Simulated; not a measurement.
# TiPbO3 (P4mm): converging the G0W0 gap, part 2 of 2

Aim: see how the G0W0 gap of TiPbO3 (P4mm) on LDA moves with empty bands and screening cutoff, and what each rung costs.

G0W0 on LDA, plane waves, PAW. Known limits of the many-body steps: not at the basis limit; no spin-orbit coupling; coarse k mesh.

So far. Step 4 (499 empty bands, screening to 230 eV): Against the run with 4×4×4 mesh, 232 empty bands, screening to 138 eV, the gap moves by +0.11 eV.

## Step 5: Changing the frequency model: 4×4×4 mesh, 499 empty bands, screening to 230 eV, plasmon pole

A plasmon pole stands in for the full frequency dependence of the screening; this run shows what that costs in accuracy.

Contents of input.yaml:

```yaml
crystal:
  lattice:
    - [3.8992, 0.0, 0.0]
    - [0.0, 3.8992, 0.0]
    - [0.0, 0.0, 4.1499]
  atoms:
    - { symbol: Ti, position: [0.5, 0.5, 0.5382] }
    - { symbol: Pb, position: [0.0, 0.0, 0.0] }
    - { symbol: O, position: [0.5, 0.5, 0.113] }
    - { symbol: O, position: [0.5, 0.0, 0.615] }
    - { symbol: O, position: [0.0, 0.5, 0.615] }
kpoints:
  mp_grid: { grid: [4, 4, 4] }
hamiltonian:
  xc: lda
scf:
  occupations: { method: fixed }
gw:
  n_empty_bands: 499
  ecut_chi: 230.0
  qp_bands: [v2, c2]
  qp_kpoints: band_edges
  screening: { model: godby_needs }
```

Launch:

```sh
$ dft run input.yaml --threads 3 --pin off --max-ram 92160MiB --backend cuda --events-out ev --progress --plain --runs-dir out --devices 1 --max-vram 13GiB  # rebuilt from the run's record
```

Numbers of over 12 decimals in the logs are rounded to 6 here.

The program printed:

```text
GPUs: using 1 of 1 available (devices: 1).
[...]
GPU FFT provider: cuFFT
GPU libraries: cuBLAS 13.8.2, cuFFT 12.4.0, cuSOLVER 12.3.4
Crystal: 5 atoms, lattice volume = 63.094 Å³
Basis set: ecut = 420 eV, 1261 PW (Γ)
Bands: 27, of which v1, the nominal top of the filled ones, is band 22 counted from 1 (21 counted from 0)
Symmetry: 8 space group operations
[...]
k-points: 18 of 64 (time reversal used)
[...]
1    24     13.2115   -14.2436    -6.8015   -22.5088  0.7609    14.6912    14.6752  root
[...]
17    21      9.2763   -25.7585     4.4456   -21.0645  0.7562     9.0274     9.0278  root
    17    22      9.4820   -25.9379     4.4961   -21.2462  0.7562     9.2862     9.2865  root
    17    23     13.4258   -13.4887    -7.5382   -22.5559  0.7607    14.9741    14.9548  root
    17    24     13.4258   -13.4887    -7.5382   -22.5559  0.7607    14.9741    14.9548  root
[key lines of the parts left out:]
SCF converged after 8 iterations
Free energy (F): -15722.786168 eV
Fermi energy:    10.003181 eV
```

Run time: 51 s. Hardware: 1 × NVIDIA H100 80GB HBM3 (shared by 6 runs) with 3 threads of AMD EPYC 7R13 (Zen 3), shared host; peak memory 2.6 GiB.

Numbers from this step:

```yaml
bands_summed: 521
plasmon_pole_fit_frequency: 31.01 eV
rpa_eps_infinity_on_this_mesh_eigenvalues: 6.756, 7.344, 7.344
plane_waves_in_the_screening_matrix: 487
g0w0_gap_on_the_mesh: 3.354 eV
k_of_the_valence_top: 0, -0.5, 0
k_of_the_conduction_bottom: 0, 0, 0
starting_gap_on_the_mesh: 1.697 eV
least_direct_g0w0_gap_on_the_computed_points: 3.788 eV
```

Against the run with 4×4×4 mesh, 499 empty bands, screening to 230 eV, the gap moves by −0.04 eV.

## Step 6: Changing the files and raising the bands: 4×4×4 mesh, 740 empty bands, screening to 299 eV, hard PAW files

Other atomic data (hard PAW) test the pseudisation: the cutoff goes from 420 to 930 eV and the valence electrons from 44 to 52, which opens shells that were frozen. Bands and screening cutoff change too, so the step is no clean test of the files.

input.yaml, the sections that differ from step 5:

```yaml
hamiltonian:
  xc: lda
  pseudopotentials: { kind: paw, source: dft }
gw:
  n_empty_bands: 740
  ecut_chi: 299.0
  qp_bands: [v2, c2]
  qp_kpoints: band_edges
  screening: { model: contour_deformation }
# crystal, kpoints, scf: as in step 5
```

The program printed:

```text
GPUs: using 1 of 1 available (devices: 1).
[...]
GPU FFT provider: cuFFT
GPU libraries: cuBLAS 13.8.2, cuFFT 12.4.0, cuSOLVER 12.3.4
Crystal: 5 atoms, lattice volume = 63.094 Å³
Basis set: ecut = 930 eV, 4073 PW (Γ)
Bands: 32, of which v1, the nominal top of the filled ones, is band 26 counted from 1 (25 counted from 0)
Symmetry: 8 space group operations
[...]
k-points: 18 of 64 (time reversal used)
[...]
1    28     14.2361   -14.2255    -7.1674   -22.4809  0.7081    15.3522    15.3241  root
[...]
17    25     10.3001   -25.7595     4.1398   -21.0665  0.7130     9.7414     9.7469  root
    17    26     10.5064   -25.9404     4.1704   -21.2498  0.7116     9.9814     9.9863  root
    17    27     14.4524   -13.4714    -7.9083   -22.5288  0.7027    15.6369    15.6015  root
    17    28     14.4524   -13.4714    -7.9083   -22.5288  0.7027    15.6369    15.6015  root
[key lines of the parts left out:]
SCF converged after 10 iterations
Free energy (F): -19107.031372 eV
Fermi energy:    11.025427 eV
```

The job ended after 58 s (1 × NVIDIA H100 80GB HBM3 (shared by 6 runs) with 3 threads; peak memory 3.6 GiB; 1.8 min of CPU time).

Numbers from this step:

```yaml
bands_summed: 766
rpa_eps_infinity_on_this_mesh_eigenvalues: 6.749, 7.339, 7.339
plane_waves_in_the_screening_matrix: 755
g0w0_gap_on_the_mesh: 3.343 eV
k_of_the_valence_top: 0, -0.5, 0
k_of_the_conduction_bottom: 0, 0, 0
starting_gap_on_the_mesh: 1.696 eV
least_direct_g0w0_gap_on_the_computed_points: 3.771 eV
```

Against the run with 4×4×4 mesh, 499 empty bands, screening to 230 eV, the gap moves by −0.05 eV.

## Step 7: Convergence and cost

Times are wall times on 1 × NVIDIA H100 80GB HBM3 (shared by 6 runs) with 3 threads of AMD EPYC 7R13 (Zen 3), shared host, good to a factor of about two.

| mesh | files | frequency | bands summed | cutoff (eV) | start (eV) | G0W0 (eV) | time | host memory (GiB) |
| --- | --- | --- | --- | --- | --- | --- | --- | --- |
| 4×4×4 | default PAW | contour deformation | 104 | 69 | 1.697 | 3.288 | 9.1 s | 1.1 |
| 4×4×4 | default PAW | contour deformation | 254 | 138 | 1.697 | 3.277 | 13 s | 1.3 |
| 4×4×4 | default PAW | contour deformation | 521 | 230 | 1.697 | 3.392 | 25 s | 2.0 |
| 4×4×4 | default PAW | plasmon pole | 521 | 230 | 1.697 | 3.354 | 51 s | 2.6 |
| 4×4×4 | hard PAW | contour deformation | 766 | 299 | 1.696 | 3.343 | 58 s | 3.6 |

How the two edges are built up, in eV (the quasiparticle level is the starting level plus Σx plus Σc less Vxc):

| run | edge | start | Σx | Σc | Vxc | Z | QP |
| --- | --- | --- | --- | --- | --- | --- | --- |
| 104 bands | valence top | 10.00 | -23.86 | 3.21 | -20.91 | 0.76 | 10.27 |
| 104 bands | conduction bottom | 11.70 | -12.75 | -6.68 | -21.29 | 0.74 | 13.56 |
| 254 bands | valence top | 10.00 | -23.86 | 2.83 | -20.91 | 0.75 | 9.89 |
| 254 bands | conduction bottom | 11.70 | -12.75 | -7.07 | -21.29 | 0.73 | 13.16 |
| 521 bands | valence top | 10.00 | -23.86 | 2.55 | -20.91 | 0.75 | 9.61 |
| 521 bands | conduction bottom | 11.70 | -12.75 | -7.23 | -21.29 | 0.73 | 13.00 |

## Step 8: Summary of results

| Property | Result |
| --- | --- |
| 104 bands, 69 eV | 3.288 eV |
| 254 bands, 138 eV | 3.277 eV |
| 521 bands, 230 eV | 3.392 eV |
| mesh and start | 4×4×4, LDA |

What this shows: From 104 to 521 bands the gap moves by +0.10 eV while the time grows 2.8-fold. Σc changes by −0.65 eV at the valence top and −0.55 eV at the conduction bottom, so the levels themselves move more than the gap between them. The gap turns back along the series, so no limit is drawn from it. The plasmon-pole model gives −0.04 eV against contour deformation, 2 % of the correction, and saved no time in this program. With hard PAW files and 766 bands the gap is 3.34 eV. The 4×4×4 mesh is coarse for this cell (its supercell is 16 Å along the shortest edge). The RPA ε∞ on it, from the LDA start, is 6.76 and 7.34; such meshes misread the long-range screening, most where the gap is narrow. The many-body steps are scalar-relativistic: spin-orbit coupling is not in them.

[Paths, hosts, dates, memory and timing lines, banners, echoed tables and standing remarks are left out of the program output.]

[Logs are printed without paths, hosts, clocks, repeated set-up lines and the standing remarks that a program may print on its own settings, such as how far it seeks lower states.]

[Runs of the session that timed out or met a known fault of the program may be left out.]

[Cells called generated may have been cut or substituted from an entry of the Crystallography Open Database or the Materials Project.]

[Hosts, paths, dates, database ids (printed as entryN), source tags and the programs' standing remarks are cut or masked in the printed files.]
